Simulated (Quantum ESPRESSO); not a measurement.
# PbI2 (P-3m1): phonons by level of theory

Wanted: the same phonon run on PbI2 (P-3m1) at several levels.

Calculated with Quantum ESPRESSO 7.5; DFT LDA, scalar-relativistic, plane waves, PseudoDojo norm-conserving pseudopotentials.

This is a report of a sequence of runs, with most program output left out.

## 1. Starting point

The structure is trigonal, space group P-3m1 (No. 164). The conventional cell has a = 4.555 Å, b = 4.555 Å, c = 6.977 Å, α = 90.00°, β = 90.00°, γ = 120.00°. Nearest to Pb lie 6 I at 3.21 Å. Nearest to I lie 3 Pb at 3.21 Å. Farther neighbours and most contacts between anions are not listed.

## 2. A probe with smearing

Before anything dear is run, a loose run with smearing shows whether this is a metal and how far the cell is from rest.

Input file probe.in:

```
&control
   calculation = 'scf'
   prefix = 'x'
   outdir = './tmp'
   pseudo_dir = './pseudo'
   tprnfor = .true.
   tstress = .true.
   verbosity = 'high'
/
&system
   ibrav = 0
   nat = 3
   ntyp = 2
   ecutwfc = 70.0
   occupations = 'smearing'
   smearing = 'gaussian'
   degauss = 0.01
/
&electrons
   conv_thr = 1.0d-07
   mixing_beta = 0.7
   electron_maxstep = 100
/
ATOMIC_SPECIES
 Pb    207.2000  Pb.upf
 I     126.9045  I.upf
CELL_PARAMETERS angstrom
     4.555000000    0.000000000    0.000000000
    -2.277500000    3.944745714    0.000000000
     0.000000000    0.000000000    6.977000000
ATOMIC_POSITIONS crystal
 Pb     0.000000000   0.000000000   0.000000000
 I      0.333333333   0.666666667   0.265000000
 I      0.666666667   0.333333333   0.735000000
K_POINTS automatic
 6 6 4 0 0 0
```

Command:

```
OMP_NUM_THREADS=1 mpirun -n 4 pw.x -nk 4 -in probe.in > probe.out
```

Wall time 7 s (4 MPI ranks of Intel Xeon 6975P-C (Granite Rapids), shared host); 27 s of CPU time.

Numbers from this step:

```
volume per atom   : 41.79 Å³
pressure          : -1.057 GPa
gap on the k-mesh : 2.041 eV
```

A gap of 2.0 eV opens on this mesh, so the crystal is taken as an insulator; the start stands at -1.1 GPa.

## 3. Relaxation

The relaxation runs at a cutoff a fifth above that of the response, since stress converges more slowly with the basis than frequencies do. Forces and stress are brought to rest with tight thresholds.

Input file relax.in:

```
&control
   calculation = 'vc-relax'
   prefix = 'x'
   outdir = './tmp'
   pseudo_dir = './pseudo'
   tprnfor = .true.
   tstress = .true.
   forc_conv_thr = 2.0d-05
   etot_conv_thr = 1.0d-07
   nstep = 40
/
&system
   ibrav = 0
   nat = 3
   ntyp = 2
   ecutwfc = 84
   occupations = 'fixed'
   nbnd = 16
/
&electrons
   conv_thr = 1.0d-11
   mixing_beta = 0.7
   electron_maxstep = 100
/
&ions
/
&cell
   press_conv_thr = 0.2
/
ATOMIC_SPECIES
 Pb    207.2000  Pb.upf
 I     126.9045  I.upf
CELL_PARAMETERS angstrom
     4.555000000    0.000000000    0.000000000
    -2.277500000    3.944745714    0.000000000
     0.000000000    0.000000000    6.977000000
ATOMIC_POSITIONS crystal
 Pb     0.000000000   0.000000000   0.000000000
 I      0.333333333   0.666666667   0.265000000
 I      0.666666667   0.333333333   0.735000000
K_POINTS automatic
 6 6 4 0 0 0
```

Command:

```
OMP_NUM_THREADS=1 mpirun -n 4 pw.x -nk 4 -in relax.in > relax.out
```

Run time: 3.1 min. Hardware: 4 MPI ranks; 12 min of CPU time.

The steps of the relaxation:

```
step  energy less that of the first step (eV)  largest force (eV/Å)  pressure (GPa)  volume (Å³)
   1                                   0.0000                0.0652           -1.05       125.36
   2                                  -0.0042                0.0339           -0.89       124.70
   3                                  -0.0090                0.0110           -0.66       123.70
   4                                  -0.0135                0.0746           -0.31       122.23
   5                                  -0.0152                0.1256            0.00       120.88
   6                                  -0.0159                0.1310            0.07       120.45
   7                                  -0.0172                0.1286            0.11       119.96
   8                                  -0.0189                0.1170            0.14       119.39
   9                                  -0.0210                0.0923            0.14       118.67
  10                                  -0.0230                0.0464            0.11       117.78
  11                                  -0.0235                0.0063            0.04       117.33
  12                                  -0.0235                0.0022            0.01       117.43
  13                                  -0.0236                0.0007           -0.01       117.53
  14                                  -0.0236                0.0043           -0.04       117.65
  15                                  -0.0237                0.0084           -0.07       117.77
  16                                  -0.0239                0.0107           -0.09       117.81
  17                                  -0.0240                0.0109           -0.09       117.77
  18                                  -0.0241                0.0070           -0.05       117.56
  19                                  -0.0241                0.0027           -0.02       117.41
  20                                  -0.0241                0.0001            0.00       117.33
  21                                  -0.0241                0.0000            0.00       117.33
  22                                  -0.0238                0.0001            0.00       117.33
```

```
conventional cell, symmetrised  before  after  change
                         a (Å)   4.555  4.470  -1.9 %
                         b (Å)   4.555  4.470  -1.9 %
                         c (Å)   6.977  6.782  -2.8 %
              volume (Å³/atom)   41.79  39.11  -6.4 %
```

The atoms that moved most (Å, as changes of fractional coordinates times the final cell):

```
atom     dx     dy      dz  length
  I2  0.000  0.000   0.066   0.066
  I3  0.000  0.000  -0.066   0.066
```

The relaxed structure:

```cif
data_structure
_symmetry_space_group_name_H-M 'P 1'
_symmetry_Int_Tables_number 1
_cell_length_a 4.4695
_cell_length_b 4.4695
_cell_length_c 6.7821
_cell_angle_alpha 90.000
_cell_angle_beta 90.000
_cell_angle_gamma 120.000
_cell_volume 117.33
loop_
_atom_site_label
_atom_site_type_symbol
_atom_site_fract_x
_atom_site_fract_y
_atom_site_fract_z
_atom_site_occupancy
Pb1 Pb 0.00000 0.00000 0.00000 1
I2 I 0.33333 0.66667 0.27480 1
I3 I 0.66667 0.33333 0.72520 1
```

The last row of the table of steps is pw.x's closing run on a basis chosen anew for the final cell, so its energy can jump.

Read from the output:

- volume per atom: 39.11 Å³
- pressure: -0.001 GPa
- gap on the k-mesh: 1.909 eV

The volume changes by -6.4 % from the cell with which this run began.

## 4. Self-consistent run for the response

Perturbation theory inherits every error of the wavefunctions, so the threshold is set near the limit of the arithmetic. With a gap, occupations are fixed, which also allows the response to an electric field.

Input file scf.in:

```
&control
   calculation = 'scf'
   prefix = 'x'
   outdir = './tmp'
   pseudo_dir = './pseudo'
   tprnfor = .true.
   tstress = .true.
/
&system
   ibrav = 0
   nat = 3
   ntyp = 2
   ecutwfc = 70.0
   occupations = 'fixed'
   nbnd = 16
/
&electrons
   conv_thr = 1.0d-12
   mixing_beta = 0.7
   electron_maxstep = 100
/
ATOMIC_SPECIES
 Pb    207.2000  Pb.upf
 I     126.9045  I.upf
CELL_PARAMETERS angstrom
     4.469506211    0.000000000    0.000000000
    -2.234753106    3.870705921    0.000000000
     0.000000000    0.000000000    6.782067621
ATOMIC_POSITIONS crystal
 Pb     0.000000000   0.000000000   0.000000000
 I      0.333333333   0.666666667   0.274801388
 I      0.666666667   0.333333333   0.725198612
K_POINTS automatic
 6 6 4 0 0 0
```

Command:

```
OMP_NUM_THREADS=1 mpirun -n 4 pw.x -nk 4 -in scf.in > scf.out
```

It took 9.5 s on 4 MPI ranks.

Numbers from this step:

* pressure: 0.001 GPa

The cell stands at 0.001 GPa, close enough for phonons.

## 5. Zone-centre response

At q = 0 one unit cell holds all displacements; symmetry groups them into irreducible representations that are solved one by one. The response to a field gives ε∞ and the Born charges, which polar modes need.

Input file ph.in:

```
phonons
&inputph
   prefix = 'x'
   outdir = './tmp'
   fildyn = 'g.dyn'
   tr2_ph = 1.0d-18
   epsil = .true.
/
0.000000000000 0.000000000000 0.000000000000
```

Command:

```
OMP_NUM_THREADS=1 mpirun -n 4 ph.x -nk 4 -in ph.in > ph.out
```

Elapsed: 4.4 min, on 4 MPI ranks.

Numbers from this step:

```
miss of the charge sum rule                                       : 0.01833 e
largest acoustic frequency at the zone centre before the sum rule : -0.67 cm⁻¹
highest optical zone-centre mode (no LO-TO term)                  : 116.0 cm⁻¹
lowest optical zone-centre mode                                   : 66.79 cm⁻¹
mean high-frequency dielectric constant                           : 7.065
largest Born charge in size (third of the trace)                  : 3.409 e
```

Born charge (rows field, columns displacement), before the sum rule (e), principal values of the symmetric part by kind of site:

```
atom  atoms with these values    low  middle   high   mean
 Pb1                        1   2.02    4.10   4.10   3.41
  I2                        2  -2.06   -2.06  -1.01  -1.71
```

In full for Pb1:

```
4.10 0.00 0.00
0.00 4.10 0.00
0.00 0.00 2.02
```

High-frequency dielectric tensor:

```
7.55 0.00 0.00
0.00 7.55 0.00
0.00 0.00 6.09
```

The acoustic modes at Γ come out as far as 0.7 cm⁻¹ from zero, where they should vanish, a small numerical error; the Born charges miss their sum rule by 0.018 e, which is good.

## 6. Modes with the sum rule

A rigid shift of the crystal must cost nothing, but grids and finite bases break this; the acoustic sum rule is imposed before the matrix is diagonalised again. With Born charges the intensities follow, and the static dielectric tensor.

Input file dynmat.in:

```
&input
   fildyn = 'g.dyn'
   asr = 'crystal'
   fileig = 'dynmat.eig'
   lperm = .true.
/
```

Command:

```
dynmat.x -in dynmat.in > dynmat.out
```

It took 0.63 s on 1 thread.

Numbers from this step:

```
mean static dielectric constant : 16.71
```

Unit eigenvectors of the mass-weighted matrix after the sum rule; no LO-TO term. Modes at Γ, with each element's share of the kinetic energy:

```
mode  frequency (cm⁻¹)  symmetry  Pb %  I %
   1               0.0  acoustic    45   55
   2               0.0  acoustic    45   55
   3               0.0  acoustic    45   55
   4              66.8        Eu    55   45
   5              66.8        Eu    55   45
   6              81.2        Eg     0  100
   7              81.2        Eg     0  100
   8              97.5       A1g     0  100
   9             116.0       A2u    55   45
```

Displacements in mode 5 (66.8 cm⁻¹), the largest set to 1:
```
Pb1  0.74  1.00  0.00
I2  -0.60 -0.82  0.00
I3  -0.60 -0.82  0.00
```

Displacements in mode 9 (116.0 cm⁻¹), the largest set to 1:
```
Pb1  0.00  0.00  1.00
I2   0.00  0.00 -0.82
I3   0.00  0.00 -0.82
```

Degenerate modes summed, no LO-TO term. Lines of the infrared spectrum (strongest = 100):

```
position (cm⁻¹)  lines merged  label  IR intensity, relative
             67             2     Eu                     100
             81             2     Eg                     0.0
             97             1    A1g                     0.0
            116             1    A2u                      12
```

Static dielectric tensor (ions relaxed, fixed cell):

```
21.46  0.00  0.00
 0.00 21.46  0.00
 0.00  0.00  7.21
```

The rule moves no optical mode by more than 0.1 cm⁻¹.

## 7. Modes along a direction of q (1 0 0)

A longitudinal polar mode sets up a macroscopic field that stiffens it; the term hangs on the direction from which q goes to zero.

Input file dynmat.in:

```
&input
   fildyn = 'g.dyn'
   asr = 'crystal'
   fileig = 'dynmat.eig'
   q(1) = 1.0
   q(2) = 0.0
   q(3) = 0.0
/
```

Command:

```
dynmat.x -in dynmat.in > dynmat.out
```

The job ended after 0.63 s (1 thread).

Read from the output:

```
highest mode moved by the LO-TO term : 112.6 cm⁻¹
```

Zone-centre frequencies as printed; negative means imaginary. Modes:

```
mode  frequency (cm⁻¹)
   1                 0
   2                 0
   3                 0
   4             66.79
   5             81.22
   6             81.22
   7             97.49
   8             112.6
   9               116
```

The field moves one mode, from 67 to 113 cm⁻¹; the others stay.

## 8. Modes along a direction of q (0 0 1)

Input file dynmat.in:

```
&input
   fildyn = 'g.dyn'
   asr = 'crystal'
   fileig = 'dynmat.eig'
   q(1) = 0.0
   q(2) = 0.0
   q(3) = 1.0
/
```

Command:

```
dynmat.x -in dynmat.in > dynmat.out
```

The job ended after 0.62 s (1 thread).

Read from the output:

```
highest mode moved by the LO-TO term : 126.2 cm⁻¹
```

Zone-centre frequencies as printed; negative means imaginary. Modes:

```
mode  frequency (cm⁻¹)
   1                 0
   2                 0
   3                 0
   4             66.79
   5             66.79
   6             81.22
   7             81.22
   8             97.49
   9             126.2
```

The field moves one mode, from 116 to 126 cm⁻¹; the others stay.

## 9. Modes along a direction of q (1 1 1)

Input file dynmat.in:

```
&input
   fildyn = 'g.dyn'
   asr = 'crystal'
   fileig = 'dynmat.eig'
   q(1) = 1.0
   q(2) = 1.0
   q(3) = 1.0
/
```

Command:

```
dynmat.x -in dynmat.in > dynmat.out
```

Run time: 0.63 s. Hardware: 1 thread.

This step gave:

```yaml
highest_mode_moved_by_the_lo_to_term: 122.6 cm⁻¹
```

Zone-centre frequencies as printed; negative means imaginary. Modes:

```
mode  frequency (cm⁻¹)
   1                 0
   2                 0
   3                 0
   4             66.79
   5             81.22
   6             81.22
   7             97.13
   8             97.49
   9             122.6
```

The field moves 2 modes; the highest of them now lies at 123 cm⁻¹, where the highest that moved away lay at 116.

## 10. Relaxation, PBE, PseudoDojo NC

Each level has its own equilibrium cell, and frequencies belong to that cell.

The potential files change with the level, under the same file names as before.

This step: DFT PBE, scalar-relativistic, plane waves, PseudoDojo norm-conserving pseudopotentials (Quantum ESPRESSO 7.5).

relax.in, as its differences from that of step 3:

```diff
@@ -33,9 +33,9 @@
 CELL_PARAMETERS angstrom
-     4.555000000    0.000000000    0.000000000
-    -2.277500000    3.944745714    0.000000000
-     0.000000000    0.000000000    6.977000000
+     4.469506211    0.000000000    0.000000000
+    -2.234753106    3.870705921    0.000000000
+     0.000000000    0.000000000    6.782067621
 ATOMIC_POSITIONS crystal
  Pb     0.000000000   0.000000000   0.000000000
- I      0.333333333   0.666666667   0.265000000
- I      0.666666667   0.333333333   0.735000000
+ I      0.333333333   0.666666667   0.274801388
+ I      0.666666667   0.333333333   0.725198612
 K_POINTS automatic
```

Command:

```
OMP_NUM_THREADS=1 mpirun -n 4 pw.x -nk 4 -in relax.in > relax.out
```

It took 4.6 min on 4 MPI ranks.

Relaxation path (22 of 25):

```
step  energy less that of the first step (eV)  largest force (eV/Å)  pressure (GPa)  volume (Å³)
   1                                   0.0000                0.2116            3.19       117.33
   2                                  -0.0356                0.1071            2.53       119.25
   3                                  -0.0655                0.0061            1.88       121.40
   4                                  -0.0950                0.1227            1.03       124.69
   6                                  -0.1159                0.2672           -0.05       130.44
   7                                  -0.1215                0.2643           -0.19       131.90
   8                                  -0.1288                0.2435           -0.28       133.48
   9                                  -0.1379                0.2001           -0.31       135.36
  10                                  -0.1476                0.1247           -0.26       137.67
  11                                  -0.1528                0.0254           -0.11       139.90
  12                                  -0.1533                0.0040           -0.04       139.99
  14                                  -0.1547                0.0388            0.15       139.38
  15                                  -0.1555                0.0455            0.21       139.16
  16                                  -0.1566                0.0473            0.24       139.12
  17                                  -0.1581                0.0448            0.25       139.32
  18                                  -0.1599                0.0377            0.24       139.91
  19                                  -0.1619                0.0248            0.20       141.14
  20                                  -0.1636                0.0062            0.11       143.56
  22                                  -0.1643                0.0000            0.01       146.69
  23                                  -0.1644                0.0002            0.00       146.95
  24                                  -0.1644                0.0001            0.00       146.93
  25                                  -0.1654                0.0001            0.00       146.93
```

```
     cell as run  before  after   change
           a (Å)   4.470  4.673   +4.5 %
           b (Å)   4.470  4.673   +4.5 %
           c (Å)   6.782  7.770  +14.6 %
volume (Å³/atom)   39.11  48.98  +25.2 %
```

The atoms that moved most (Å, as changes of fractional coordinates times the final cell):

```
atom     dx     dy      dz  length
  I2  0.000  0.000  -0.276   0.276
  I3  0.000  0.000   0.276   0.276
```

Final coordinates:

```
CELL_PARAMETERS angstrom
4.67287 0.00000 0.00000
-2.33643 4.04682 0.00000
0.00000 0.00000 7.76963
ATOMIC_POSITIONS crystal
Pb 0.00000 0.00000 0.00000
I 0.33333 0.66667 0.23927
I 0.66667 0.33333 0.76073
```

This step gave:

- volume per atom: 48.98 Å³
- pressure: 0.003000 GPa
- gap on the k-mesh: 2.430 eV

The volume changes by +25.2 % from the cell with which this run began.

## 11. Ground state, PBE, PseudoDojo NC

Input file scf.in:

```
&control
   calculation = 'scf'
   prefix = 'x'
   outdir = './tmp'
   pseudo_dir = './pseudo'
   tprnfor = .true.
   tstress = .true.
/
&system
   ibrav = 0
   nat = 3
   ntyp = 2
   ecutwfc = 70.0
   occupations = 'fixed'
   nbnd = 16
/
&electrons
   conv_thr = 1.0d-12
   mixing_beta = 0.7
   electron_maxstep = 100
/
ATOMIC_SPECIES
 Pb    207.2000  Pb.upf
 I     126.9045  I.upf
CELL_PARAMETERS angstrom
     4.672865785    0.000000000    0.000000000
    -2.336432893    4.046820478    0.000000000
     0.000000000    0.000000000    7.769625064
ATOMIC_POSITIONS crystal
 Pb     0.000000000   0.000000000   0.000000000
 I      0.333333333   0.666666667   0.239273293
 I      0.666666667   0.333333333   0.760726707
K_POINTS automatic
 6 6 4 0 0 0
```

Command:

```
OMP_NUM_THREADS=1 mpirun -n 4 pw.x -nk 4 -in scf.in > scf.out
```

Elapsed: 16 s, on 4 MPI ranks; 63 s of CPU time.

This step gave:

```yaml
pressure: 0.002333 GPa
```

## 12. Zone-centre response, PBE, PseudoDojo NC

It starts from a fresh copy of the ground state of step 11.

ph.in is that of step 5.

Command:

```
OMP_NUM_THREADS=1 mpirun -n 4 ph.x -nk 4 -in ph.in > ph.out
```

The job ended after 6.8 min (4 MPI ranks; 27 min of CPU time).

This step gave:

```
miss of the charge sum rule                                       : 0.02339 e
largest acoustic frequency at the zone centre before the sum rule : 1.14 cm⁻¹
highest optical zone-centre mode (no LO-TO term)                  : 107.8 cm⁻¹
lowest optical zone-centre mode                                   : 54 cm⁻¹
mean high-frequency dielectric constant                           : 5.054
largest Born charge in size (third of the trace)                  : 3.144 e
```

Born charge (rows field, columns displacement), before the sum rule (e), principal values of the symmetric part by kind of site:

```
atom  atoms with these values    low  middle   high   mean
 Pb1                        1   1.38    4.03   4.03   3.14
  I2                        2  -2.03   -2.03  -0.69  -1.58
```

In full for I2:

```
-2.03  0.00  0.00
 0.00 -2.03  0.00
 0.00  0.00 -0.69
```

The acoustic modes at Γ come out as far as 1.1 cm⁻¹ from zero, where they should vanish, a small numerical error; the Born charges miss their sum rule by 0.023 e, which is fair.

[end of part 1 of 2]

[Host names and launcher messages were left out of these logs when they were recorded.]

[Logs are printed without paths, hosts, clocks, repeated set-up lines and the standing remarks that a program may print on its own settings, such as how far it seeks lower states.]

[Hosts, paths, dates, database ids (printed as entryN), source tags and the programs' standing remarks are cut or masked in the printed files.]
